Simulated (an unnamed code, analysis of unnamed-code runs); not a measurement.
# Li6MgBr8 (Fm-3m): the host for defect calculations

Aim: the runs on the perfect crystal Li6MgBr8 (Fm-3m) that a defect calculation needs first.

Calculated with the unnamed code; plane-wave PAW DFT, PBEsol; single point of the host's primitive cell on a dense mesh, in the first sound run; inputs show where later runs differ.

## (1) The structure

Symmetry: Fm-3m, No. 225, cubic system. Conventional cell: a = 10.847 Å, b = 10.847 Å, c = 10.847 Å, α = 90.00°, β = 90.00°, γ = 90.00°. Nearest to Li lie 6 Br at 2.71 Å. Nearest to Mg lie 6 Br at 2.66 Å. Nearest to Br lie 6 Li at 2.71 Å. Nearest to Br lie 1 Mg at 2.66 Å and 4 Li at 2.71 Å. Farther neighbours and most contacts between anions are not listed.

## (2) Primitive cell on a dense mesh

A dense mesh gives the host's converged energy, against which the supercell's sampling is tested.

dense/input.yaml

```yaml
crystal:
  lattice:
    - [0.0, 5.4235729594, 5.4235729594]
    - [5.4235729594, 0.0, 5.4235729594]
    - [5.4235729594, 5.4235729594, 0.0]
  atoms:
    - { symbol: Li, position: [0.0, 0.5, 0.0] }
    - { symbol: Li, position: [0.5, 0.0, 0.0] }
    - { symbol: Li, position: [0.0, 0.5, 0.5] }
    - { symbol: Li, position: [0.5, 0.0, 0.5] }
    - { symbol: Li, position: [0.0, 0.0, 0.5] }
    - { symbol: Li, position: [0.5, 0.5, 0.0] }
    - { symbol: Mg, position: [0.0, 0.0, 0.0] }
    - { symbol: Br, position: [0.25, 0.25, 0.25] }
    - { symbol: Br, position: [0.75, 0.75, 0.75] }
    - { symbol: Br, position: [0.244948236, 0.755051764, 0.244948236] }
    - { symbol: Br, position: [0.244948236, 0.755051764, 0.755051764] }
    - { symbol: Br, position: [0.755051764, 0.244948236, 0.244948236] }
    - { symbol: Br, position: [0.755051764, 0.755051764, 0.244948236] }
    - { symbol: Br, position: [0.244948236, 0.244948236, 0.755051764] }
    - { symbol: Br, position: [0.755051764, 0.244948236, 0.755051764] }
basis:
  ecutwfc: 280
  xc_grid: 2
hamiltonian:
  xc: pbesol
kpoints:
  mp_grid: { grid: [5, 5, 5] }
scf:
  occupations: { method: fermi_dirac, width: 0.01 }
  max_iter: 80
```

On the command line:

```sh
> dft run input.yaml --threads 4 --pin off --max-ram 7536MiB --backend cpu --events-out ev --progress --plain --runs-dir out
```

Numbers of over 12 decimals in the logs are rounded to 6 here.

The log of the run:

```text
Warning: basis.ecutwfc = 280 eV is below the records' recommended 420 eV, and the density's cutoff is lower with it unless basis.ecutrho_ratio is high enough to keep the records' density cutoff: compare with a run at a higher cutoff
Engine: dft, x86_64-unknown-linux-gnu
Pseudopotentials: kind: paw
Pseudopotential: Li, paw, valence charge 3, recommended cutoff 420 eV (normal), Li.paw
Pseudopotential: Mg, paw, valence charge 10, recommended cutoff 420 eV (normal), Mg.paw
Pseudopotential: Br, paw, valence charge 7, recommended cutoff 420 eV (normal), Br.paw
Functional definition: PBEsol
  exchange = pbesol_x
  correlation = pbesol_c
Crystal: 15 atoms, lattice volume = 319.070 Å³
Basis set: ecut = 280 eV, 3479 PW (Γ), exchange–correlation on 90×90×90 points (8 copies of the dense FFT grid, shifted against one another)
Bands: 57, of which v1, the nominal top of the filled ones, is band 42 counted from 1 (41 counted from 0)
Symmetry: 48 space group operations
Space group: Fm-3m (ITA 225), of the structure as read, at distance tolerance 6.8e-5 Å
k-points: 10 of 125
Non-local potential: Li, projectors of the file, l = 0: 3, l = 1: 2, l = 2: 1
Non-local potential: Mg, projectors of the file, l = 0: 3, l = 1: 2, l = 2: 1
Non-local potential: Br, projectors of the file, l = 0: 2, l = 1: 2, l = 2: 2
PAW form: soft (Blöchl's): semilocal exchange-correlation on the pseudo side does not see the compensation charge
PAW frozen core: Mg, regenerated for the run's functional, and the local potential with it (the file was generated under x = pbe(κ = 0.804, μ = 0.219515), c = pbe(β = 0.066725))
PAW frozen core: Br, regenerated for the run's functional, and the local potential with it (the file was generated under x = pbe(κ = 0.804, μ = 0.219515), c = pbe(β = 0.066725))
PAW one-centre angular grid: Li, 110 points (default); XC on 64 Gauss nodes
PAW one-centre angular grid: Mg, 110 points (default); XC on 64 Gauss nodes
PAW one-centre angular grid: Br, 110 points (default); XC on 64 Gauss nodes
Initial density: superposition of atomic densities (neutral atoms: chi_scale 0, normalization atom), corrected by the library's trained network
Initial wavefunctions: pseudopotential atomic-orbital guess
Functional: x = pbesol(κ = 0.804, μ = 0.123457), c = pbesol(β = 0.046)
SCF iter   1: F=—  HF=-25044.512649 eV  |F-HF|=—  |Δ(HF+E_count)|=         —  Δρ=2.45e-3  dr2=2.12e-2  ethr=1.77e-3  ⟨swp⟩=10.5  Hψ=3246  notcnv=0  defer=21
preconditioner: auto → Resta (q_TF=auto, 2.184 Å⁻¹)  ε∞=3.0  [insulator: Δε(μ)=4.683 eV  Ē_g=11.716 eV  σ=0.010 eV  W_gap=1.00  n_scr=58 (ndim 8)  ℏωp=16.6 eV  f_vac=0.007  D(μ)=0.00/eV (n_scr^D=0)  ε∞_Penn≈3.0]
SCF iter   2: F=—  HF=-25044.508333 eV  |F-HF|=—  |Δ(HF+E_count)|=   4.32e-3  Δρ=1.23e-3  dr2=6.21e-3  ethr=2.52e-5  ⟨swp⟩=2.9  Hψ=1176  notcnv=0  defer=68
SCF iter   3: F=—  HF=-25044.507546 eV  |F-HF|=—  |Δ(HF+E_count)|=   7.88e-4  Δρ=2.98e-4  dr2=4.52e-4  ethr=7.39e-6  ⟨swp⟩=2.1  Hψ=991  notcnv=0  defer=10
automatic band count: iteration 3 solves 51 bands in place of 57: the levels show a gap, and the empty bands left out lie too high to hold charge; the band table lists the bands solved (type scf.n_extra_bands for more)
SCF iter   4: F=—  HF=-25044.507494 eV  |F-HF|=—  |Δ(HF+E_count)|=   5.18e-5  Δρ=1.20e-4  dr2=4.33e-5  ethr=5.39e-7  ⟨swp⟩=2.0  Hψ=728  notcnv=0  defer=10
SCF iter   5: F=—  HF=-25044.507679 eV  |F-HF|=—  |Δ(HF+E_count)|=   1.85e-4  Δρ=1.71e-5  dr2=1.54e-6  ethr=5.16e-8  ⟨swp⟩=2.0  Hψ=726  notcnv=0  defer=10
SCF iter   6: F=-25044.507679 eV  HF=-25044.507679 eV  |F-HF|=2.88e-9  |Δ(HF+E_count)|=   6.74e-7  Δρ=4.39e-6  dr2=1.25e-7  ethr=3.80e-10  ⟨swp⟩=3.0  Hψ=1230  notcnv=0
SCF 1 converged in 6 iterations: F = -25044.507679 eV  dr2 = 1.25e-7
  greatest PAW one-centre occupation: 1.001 electrons in one spin orbital (limit 2), on the Mg atom at site 6 (counted from 0), in its partial waves of l = 1
SCF converged after 6 iterations
Free energy (F): -25044.507679 eV
Harris-Foulkes:  -25044.507679 eV  (|F-HF|=2.88e-9)
Internal energy: -25044.507679 eV  (E = F + TS)
E sigma→0 (E₀):  -25044.507679 eV
Fermi energy:    4.746059 eV
--- Per-component energies (eV) ---
  E_band       = -994.977241
  E_kinetic    = 1278.893379
  E_local      = -4270.683806  (includes V_loc(G=0)·N_el)
  E_nonlocal   = 463.453758
  E_hartree    = 1342.353612
  E_xc         = -2190.357715
  E_vxc        = -958.172364  (∫ρ·V_xc dr)
  E_paw        = -18023.025819  (= ΣΔE_a)
  E_vpaw       = -193.177262  (= ΣTr[D̂ρ^β])
  E_aug_tail   = 0.005998  (compensation charges beyond the density's cutoff)
  E_ewald      = -3645.944112
  E_core_change = 0.797025  (= ΣΔE_core)
  E_smearing   = -0.000000  (= −TS)
  E_closure    = 0.000000  (closes the sum)
  Σ components = -25044.507679   (vs F -25044.507679, Δ=0.00e0)
```

Elapsed: 1 s, on 4 threads of Intel Xeon Platinum 8488C (Sapphire Rapids), shared host; peak memory 0.65 GiB; 3.5 s of CPU time.

Reading the cycles: dr2 is the Hartree energy of the density residual (eV), the measure of convergence; HF is the Harris–Foulkes estimate of the energy, which meets the free energy F at convergence.

## (3) Self-consistent run

This step: plane-wave PAW DFT, PBEsol; single point of the defect-free supercell, a test of its k-points (unnamed code).

System of this step: Li6MgBr8 (Fm-3m). The cell holds 60 atoms: 24 Li, 4 Mg and 32 Br. Its edges and angles: a = 10.847 Å, b = 10.847 Å, c = 10.847 Å, α = 90.0°, β = 90.0°, γ = 90.0°.

pristine.sampling/input.yaml

```yaml
crystal:
  lattice:
    - [10.8471459189, 0.0, 0.0]
    - [0.0, 10.8471459189, 0.0]
    - [0.0, 0.0, 10.8471459189]
  atoms:
    - { symbol: Li, position: [0.25, 0.0, 0.25] }
    - { symbol: Li, position: [0.25, 0.5, 0.75] }
    - { symbol: Li, position: [0.75, 0.0, 0.75] }
    - { symbol: Li, position: [0.75, 0.5, 0.25] }
    - { symbol: Li, position: [0.0, 0.25, 0.25] }
    - { symbol: Li, position: [0.0, 0.75, 0.75] }
    - { symbol: Li, position: [0.5, 0.25, 0.75] }
    - { symbol: Li, position: [0.5, 0.75, 0.25] }
    - { symbol: Li, position: [0.0, 0.25, 0.75] }
    - { symbol: Li, position: [0.0, 0.75, 0.25] }
    - { symbol: Li, position: [0.5, 0.25, 0.25] }
    - { symbol: Li, position: [0.5, 0.75, 0.75] }
    - { symbol: Li, position: [0.25, 0.0, 0.75] }
    - { symbol: Li, position: [0.25, 0.5, 0.25] }
    - { symbol: Li, position: [0.75, 0.0, 0.25] }
    - { symbol: Li, position: [0.75, 0.5, 0.75] }
    - { symbol: Li, position: [0.25, 0.25, 0.0] }
    - { symbol: Li, position: [0.25, 0.75, 0.5] }
    - { symbol: Li, position: [0.75, 0.25, 0.5] }
    - { symbol: Li, position: [0.75, 0.75, 0.0] }
    - { symbol: Li, position: [0.25, 0.25, 0.5] }
    - { symbol: Li, position: [0.25, 0.75, 0.0] }
    - { symbol: Li, position: [0.75, 0.25, 0.0] }
    - { symbol: Li, position: [0.75, 0.75, 0.5] }
    - { symbol: Mg, position: [0.0, 0.0, 0.0] }
    - { symbol: Mg, position: [0.0, 0.5, 0.5] }
    - { symbol: Mg, position: [0.5, 0.0, 0.5] }
    - { symbol: Mg, position: [0.5, 0.5, 0.0] }
    - { symbol: Br, position: [0.25, 0.25, 0.25] }
    - { symbol: Br, position: [0.25, 0.75, 0.75] }
    - { symbol: Br, position: [0.75, 0.25, 0.75] }
    - { symbol: Br, position: [0.75, 0.75, 0.25] }
    - { symbol: Br, position: [0.25, 0.25, 0.75] }
    - { symbol: Br, position: [0.25, 0.75, 0.25] }
    - { symbol: Br, position: [0.75, 0.25, 0.25] }
    - { symbol: Br, position: [0.75, 0.75, 0.75] }
    - { symbol: Br, position: [0.0, 0.244948236, 0.0] }
    - { symbol: Br, position: [0.0, 0.744948236, 0.5] }
    - { symbol: Br, position: [0.5, 0.244948236, 0.5] }
    - { symbol: Br, position: [0.5, 0.744948236, 0.0] }
    - { symbol: Br, position: [0.255051764, 0.0, 0.5] }
    - { symbol: Br, position: [0.255051764, 0.5, 0.0] }
    - { symbol: Br, position: [0.755051764, 0.0, 0.0] }
    - { symbol: Br, position: [0.755051764, 0.5, 0.5] }
    - { symbol: Br, position: [0.244948236, 0.0, 0.0] }
    - { symbol: Br, position: [0.244948236, 0.5, 0.5] }
    - { symbol: Br, position: [0.744948236, 0.0, 0.5] }
    - { symbol: Br, position: [0.744948236, 0.5, 0.0] }
    - { symbol: Br, position: [0.0, 0.0, 0.755051764] }
    - { symbol: Br, position: [0.0, 0.5, 0.255051764] }
    - { symbol: Br, position: [0.5, 0.0, 0.255051764] }
    - { symbol: Br, position: [0.5, 0.5, 0.755051764] }
    - { symbol: Br, position: [0.0, 0.0, 0.244948236] }
    - { symbol: Br, position: [0.0, 0.5, 0.744948236] }
    - { symbol: Br, position: [0.5, 0.0, 0.744948236] }
    - { symbol: Br, position: [0.5, 0.5, 0.244948236] }
    - { symbol: Br, position: [0.0, 0.255051764, 0.5] }
    - { symbol: Br, position: [0.0, 0.755051764, 0.0] }
    - { symbol: Br, position: [0.5, 0.255051764, 0.0] }
    - { symbol: Br, position: [0.5, 0.755051764, 0.5] }
basis:
  ecutwfc: 280
  xc_grid: 2
hamiltonian:
  xc: pbesol
kpoints:
  mp_grid: { grid: [1, 1, 1] }
scf:
  occupations: { method: fermi_dirac, width: 0.01 }
  max_iter: 80
```

The log of the run:

```text
[...]
Crystal: 60 atoms, lattice volume = 1276.281 Å³
Basis set: ecut = 280 eV, 13613 PW (Γ), exchange–correlation on 120×120×120 points (8 copies of the dense FFT grid, shifted against one another)
Bands: 228, of which v1, the nominal top of the filled ones, is band 168 counted from 1 (167 counted from 0)
Symmetry: 192 space group operations
[...]
k-points: 1
[...]
SCF iter   1: F=—  HF=-100177.456756 eV  |F-HF|=—  |Δ(HF+E_count)|=         —  Δρ=2.16e-3  dr2=5.62e-2  ethr=1.77e-3  ⟨swp⟩=6.0  Hψ=985  notcnv=0  defer=42
[...]
SCF iter   6: F=-100177.442452 eV  HF=-100177.442452 eV  |F-HF|=1.17e-7  |Δ(HF+E_count)|=   1.75e-6  Δρ=2.83e-6  dr2=2.34e-7  ethr=2.98e-10  ⟨swp⟩=3.0  Hψ=455  notcnv=0
SCF 1 converged in 6 iterations: F = -100177.442452 eV  dr2 = 2.34e-7
[...]
SCF converged after 6 iterations
Free energy (F): -100177.442452 eV
[...]
Internal energy: -100177.442452 eV  (E = F + TS)
E sigma→0 (E₀):  -100177.442452 eV
Fermi energy:    4.751119 eV
[...]
```

Elapsed: 1.6 s, on 4 threads; peak memory 0.81 GiB.

Numbers from this step:

```yaml
energy_over_dense_mesh: 0.009804 eV/atom
```

## (4) Defect free supercell relaxed from its symmetric sites

This cell, the one that will hold the defects, is built from the relaxed host. Its coarser k-points can move the atoms a little, so it is relaxed from the symmetric sites, as the reference for the test of stability.

This step: plane-wave PAW DFT, PBEsol; relaxation of the defect-free supercell from its symmetric sites (unnamed code).

pristine.symmetric/input.yaml, as its differences from pristine.sampling/input.yaml of step 3:

```diff
@@ -76 +76,12 @@
   max_iter: 80
+output:
+  forces: true
+relax:
+  f_tol: 0.01
+  max_steps: 60
+  escape_saddle: false
+checkpoint:
+  write: "../pristine.symmetric.run"
+  compress: false
+  write_wavefunctions: false
+  write_every: 100000
```

The log of the run:

```text
[... repeated set-up lines and file paths are left out, and long positions are rounded to six places ...]
[...]
Crystal: 60 atoms, lattice volume = 1276.281 Å³
Basis set: ecut = 280 eV, 13613 PW (Γ), exchange–correlation on 120×120×120 points (8 copies of the dense FFT grid, shifted against one another)
Bands: 228, of which v1, the nominal top of the filled ones, is band 168 counted from 1 (167 counted from 0)
Symmetry: 192 space group operations
[...]
k-points: 1
[...]
SCF iter   1: F=—  HF=-100177.456755 eV  |F-HF|=—  |Δ(HF+E_count)|=         —  Δρ=2.16e-3  dr2=5.62e-2  ethr=1.77e-3  ⟨swp⟩=6.0  Hψ=985  notcnv=0  defer=42
[...]
SCF iter   6: F=-100177.442452 eV  HF=-100177.442452 eV  |F-HF|=1.17e-7  |Δ(HF+E_count)|=   1.79e-6  Δρ=2.84e-6  dr2=2.34e-7  ethr=6.90e-10  ⟨swp⟩=2.0  Hψ=701  notcnv=0
SCF 1 converged in 6 iterations: F = -100177.442452 eV  dr2 = 2.34e-7
[...]
relax step   1: F+E_penalty+E_count = -100177.44245225 eV  Δ(F+E_penalty+E_count) = +0.000e0 eV  max|allowed force component| = 1.870e-2 eV/Å  Δτ_max = 0.0000 Å  (6 SCF iters, dr2 threshold 2.50e-6 eV, accepted)
[... the SCF cycles and remarks between the steps are left out from here to the last step ...]
relax step   2: F+E_penalty+E_count = -100177.44270339 eV  Δ(F+E_penalty+E_count) = -2.511e-4 eV  max|allowed force component| = 1.532e-2 eV/Å  Δτ_max = 0.0060 Å  (5 SCF iters, accepted)
SCF iter   1: F=—  HF=-100177.433992 eV  |F-HF|=—  |Δ(HF+E_count)|=         —  Δρ=5.19e-5  dr2=3.57e-5  ethr=1.35e-7  ⟨swp⟩=5.0  Hψ=661  notcnv=0  defer=54
[...]
SCF iter   5: F=-100177.443197 eV  HF=-100177.443197 eV  |F-HF|=9.59e-9  |Δ(HF+E_count)|=   5.55e-8  Δρ=9.42e-7  dr2=1.61e-8  ethr=2.98e-11  ⟨swp⟩=4.0  Hψ=617  notcnv=0
SCF 3 converged in 5 iterations: F = -100177.443197 eV  dr2 = 1.61e-8
relax step   3: F+E_penalty+E_count = -100177.44319741 eV  Δ(F+E_penalty+E_count) = -4.940e-4 eV  max|allowed force component| = 1.458e-4 eV/Å  Δτ_max = 0.0027 Å  (5 SCF iters, accepted)
SCF converged after 5 iterations
Free energy (F): -100177.443197 eV
[...]
Internal energy: -100177.443197 eV  (E = F + TS)
E sigma→0 (E₀):  -100177.443197 eV
Fermi energy:    4.755821 eV
[...]
--- Forces (eV/Å), atoms counted from 1 ---
  atom   1  Li     0.00000000     0.00000000     0.00000000
  atom   2  Li     0.00000000     0.00000000     0.00000000
  atom   3  Li     0.00000000     0.00000000     0.00000000
  atom   4  Li     0.00000000     0.00000000    -0.00000000
  atom   5  Li    -0.00000000     0.00000000    -0.00000000
  atom   6  Li    -0.00000000     0.00000000     0.00000000
  atom   7  Li     0.00000000    -0.00000000     0.00000000
  atom   8  Li     0.00000000     0.00000000    -0.00000000
  atom   9  Li    -0.00000000    -0.00000000    -0.00000000
  atom  10  Li    -0.00000000    -0.00000000     0.00000000
  atom  11  Li     0.00000000     0.00000000     0.00000000
  atom  12  Li     0.00000000     0.00000000     0.00000000
  atom  13  Li     0.00000000     0.00000000     0.00000000
  atom  14  Li     0.00000000     0.00000000    -0.00000000
  atom  15  Li    -0.00000000     0.00000000    -0.00000000
  atom  16  Li    -0.00000000     0.00000000     0.00000000
  atom  17  Li    -0.00000000    -0.00000000    -0.00000000
  atom  18  Li    -0.00000000     0.00000000     0.00000000
  atom  19  Li    -0.00000000    -0.00000000     0.00000000
  atom  20  Li    -0.00000000     0.00000000    -0.00000000
  atom  21  Li     0.00000000    -0.00000000     0.00000000
  atom  22  Li     0.00000000    -0.00000000     0.00000000
  atom  23  Li     0.00000000    -0.00000000     0.00000000
  atom  24  Li     0.00000000    -0.00000000    -0.00000000
  atom  25  Mg     0.00000000    -0.00000000    -0.00000000
  atom  26  Mg     0.00000000     0.00000000    -0.00000000
  atom  27  Mg     0.00000000     0.00000000     0.00000000
  atom  28  Mg     0.00000000     0.00000000     0.00000000
  atom  29  Br    -0.00000000    -0.00000000    -0.00000000
  atom  30  Br    -0.00000000    -0.00000000    -0.00000000
  atom  31  Br     0.00000000     0.00000000    -0.00000000
  atom  32  Br    -0.00000000    -0.00000000     0.00000000
  atom  33  Br    -0.00000000    -0.00000000    -0.00000000
  atom  34  Br    -0.00000000     0.00000000    -0.00000000
  atom  35  Br    -0.00000000    -0.00000000    -0.00000000
  atom  36  Br    -0.00000000    -0.00000000    -0.00000000
  atom  37  Br    -0.00000000     0.00014583    -0.00000000
  atom  38  Br    -0.00000000     0.00014583    -0.00000000
  atom  39  Br    -0.00000000     0.00014583     0.00000000
  atom  40  Br    -0.00000000     0.00014583     0.00000000
[...]
atom  49  Br    -0.00000000    -0.00000000    -0.00014583
  atom  50  Br    -0.00000000    -0.00000000    -0.00014583
  atom  51  Br     0.00000000    -0.00000000    -0.00014583
  atom  52  Br    -0.00000000    -0.00000000    -0.00014583
  atom  53  Br    -0.00000000     0.00000000     0.00014583
  atom  54  Br    -0.00000000     0.00000000     0.00014583
  atom  55  Br    -0.00000000     0.00000000     0.00014583
  atom  56  Br    -0.00000000     0.00000000     0.00014583
  atom  57  Br     0.00000000    -0.00014583     0.00000000
  atom  58  Br    -0.00000000    -0.00014583     0.00000000
  atom  59  Br     0.00000000    -0.00014583     0.00000000
  atom  60  Br     0.00000000    -0.00014583     0.00000000
  max |Σ_I F_I| component: 9.76e-19 eV/Å
--- Relaxed structure (3 steps of the walk, 3 accepted, 0 SCFs on fresh bases) ---
  F+E_penalty+E_count = -100177.44319741 eV   max|allowed force component| = 1.458e-4 eV/Å
  atoms:
    - { symbol: Li, position: [0.25, 0, 0.25] }
    - { symbol: Li, position: [0.25, 0.5, 0.750000] }
    - { symbol: Li, position: [0.750000, 0, 0.750000] }
    - { symbol: Li, position: [0.750000, 0.5, 0.25] }
    - { symbol: Li, position: [0, 0.25, 0.25] }
    - { symbol: Li, position: [0, 0.750000, 0.750000] }
    - { symbol: Li, position: [0.5, 0.25, 0.750000] }
    - { symbol: Li, position: [0.5, 0.750000, 0.25] }
    - { symbol: Li, position: [0, 0.25, 0.750000] }
    - { symbol: Li, position: [0, 0.750000, 0.25] }
    - { symbol: Li, position: [0.5, 0.25, 0.25] }
    - { symbol: Li, position: [0.5, 0.750000, 0.750000] }
    - { symbol: Li, position: [0.25, 0, 0.750000] }
    - { symbol: Li, position: [0.25, 0.5, 0.25] }
    - { symbol: Li, position: [0.750000, 0, 0.25] }
    - { symbol: Li, position: [0.750000, 0.5, 0.750000] }
    - { symbol: Li, position: [0.25, 0.25, 0] }
    - { symbol: Li, position: [0.25, 0.750000, 0.5] }
    - { symbol: Li, position: [0.750000, 0.25, 0.5] }
    - { symbol: Li, position: [0.750000, 0.750000, 0] }
    - { symbol: Li, position: [0.25, 0.25, 0.5] }
    - { symbol: Li, position: [0.25, 0.750000, 0] }
    - { symbol: Li, position: [0.750000, 0.25, 0] }
    - { symbol: Li, position: [0.750000, 0.750000, 0.5] }
    - { symbol: Mg, position: [0, 0, 0] }
    - { symbol: Mg, position: [0, 0.5, 0.5] }
    - { symbol: Mg, position: [0.5, 0, 0.5] }
    - { symbol: Mg, position: [0.5, 0.5, 0] }
    - { symbol: Br, position: [0.25, 0.25, 0.25] }
    - { symbol: Br, position: [0.25, 0.750000, 0.750000] }
    - { symbol: Br, position: [0.750000, 0.25, 0.750000] }
    - { symbol: Br, position: [0.750000, 0.750000, 0.25] }
    - { symbol: Br, position: [0.25, 0.25, 0.750000] }
    - { symbol: Br, position: [0.25, 0.750000, 0.25] }
    - { symbol: Br, position: [0.750000, 0.25, 0.25] }
    - { symbol: Br, position: [0.750000, 0.750000, 0.750000] }
    - { symbol: Br, position: [0, 0.244641, 0] }
    - { symbol: Br, position: [0, 0.744641, 0.5] }
    - { symbol: Br, position: [0.5, 0.244641, 0.5] }
    - { symbol: Br, position: [0.5, 0.744641, 0] }
    - { symbol: Br, position: [0.255359, 0, 0.5] }
    - { symbol: Br, position: [0.255359, 0.5, 0] }
    - { symbol: Br, position: [0.755359, 0, 0] }
    - { symbol: Br, position: [0.755359, 0.5, 0.5] }
    - { symbol: Br, position: [0.244641, 0, 0] }
    - { symbol: Br, position: [0.244641, 0.5, 0.5] }
    - { symbol: Br, position: [0.744641, 0, 0.5] }
    - { symbol: Br, position: [0.744641, 0.5, 0] }
    - { symbol: Br, position: [0, 0, 0.755359] }
    - { symbol: Br, position: [0, 0.5, 0.255359] }
    - { symbol: Br, position: [0.5, 0, 0.255359] }
    - { symbol: Br, position: [0.5, 0.5, 0.755359] }
    - { symbol: Br, position: [0, 0, 0.244641] }
    - { symbol: Br, position: [0, 0.5, 0.744641] }
    - { symbol: Br, position: [0.5, 0, 0.744641] }
    - { symbol: Br, position: [0.5, 0.5, 0.244641] }
    - { symbol: Br, position: [0, 0.255359, 0.5] }
    - { symbol: Br, position: [0, 0.755359, 0] }
    - { symbol: Br, position: [0.5, 0.255359, 0] }
    - { symbol: Br, position: [0.5, 0.755359, 0.5] }
```

It took 4.8 s on 4 threads; peak memory 0.84 GiB; 17 s of CPU time.

No atom moved by 0.005 Å in the relaxation.

[end of part 1 of 2]

[Logs are printed without paths, hosts, clocks, repeated set-up lines and the standing remarks that a program may print on its own settings, such as how far it seeks lower states.]

[Hosts, paths, dates, database ids (printed as entryN), source tags and the programs' standing remarks are cut or masked in the printed files.]

[Runs of the host that timed out are not shown.]

[For some hosts the program warned that the k-mesh of the response run may be too coarse for force constants and the static dielectric constant; such warnings are not always shown.]
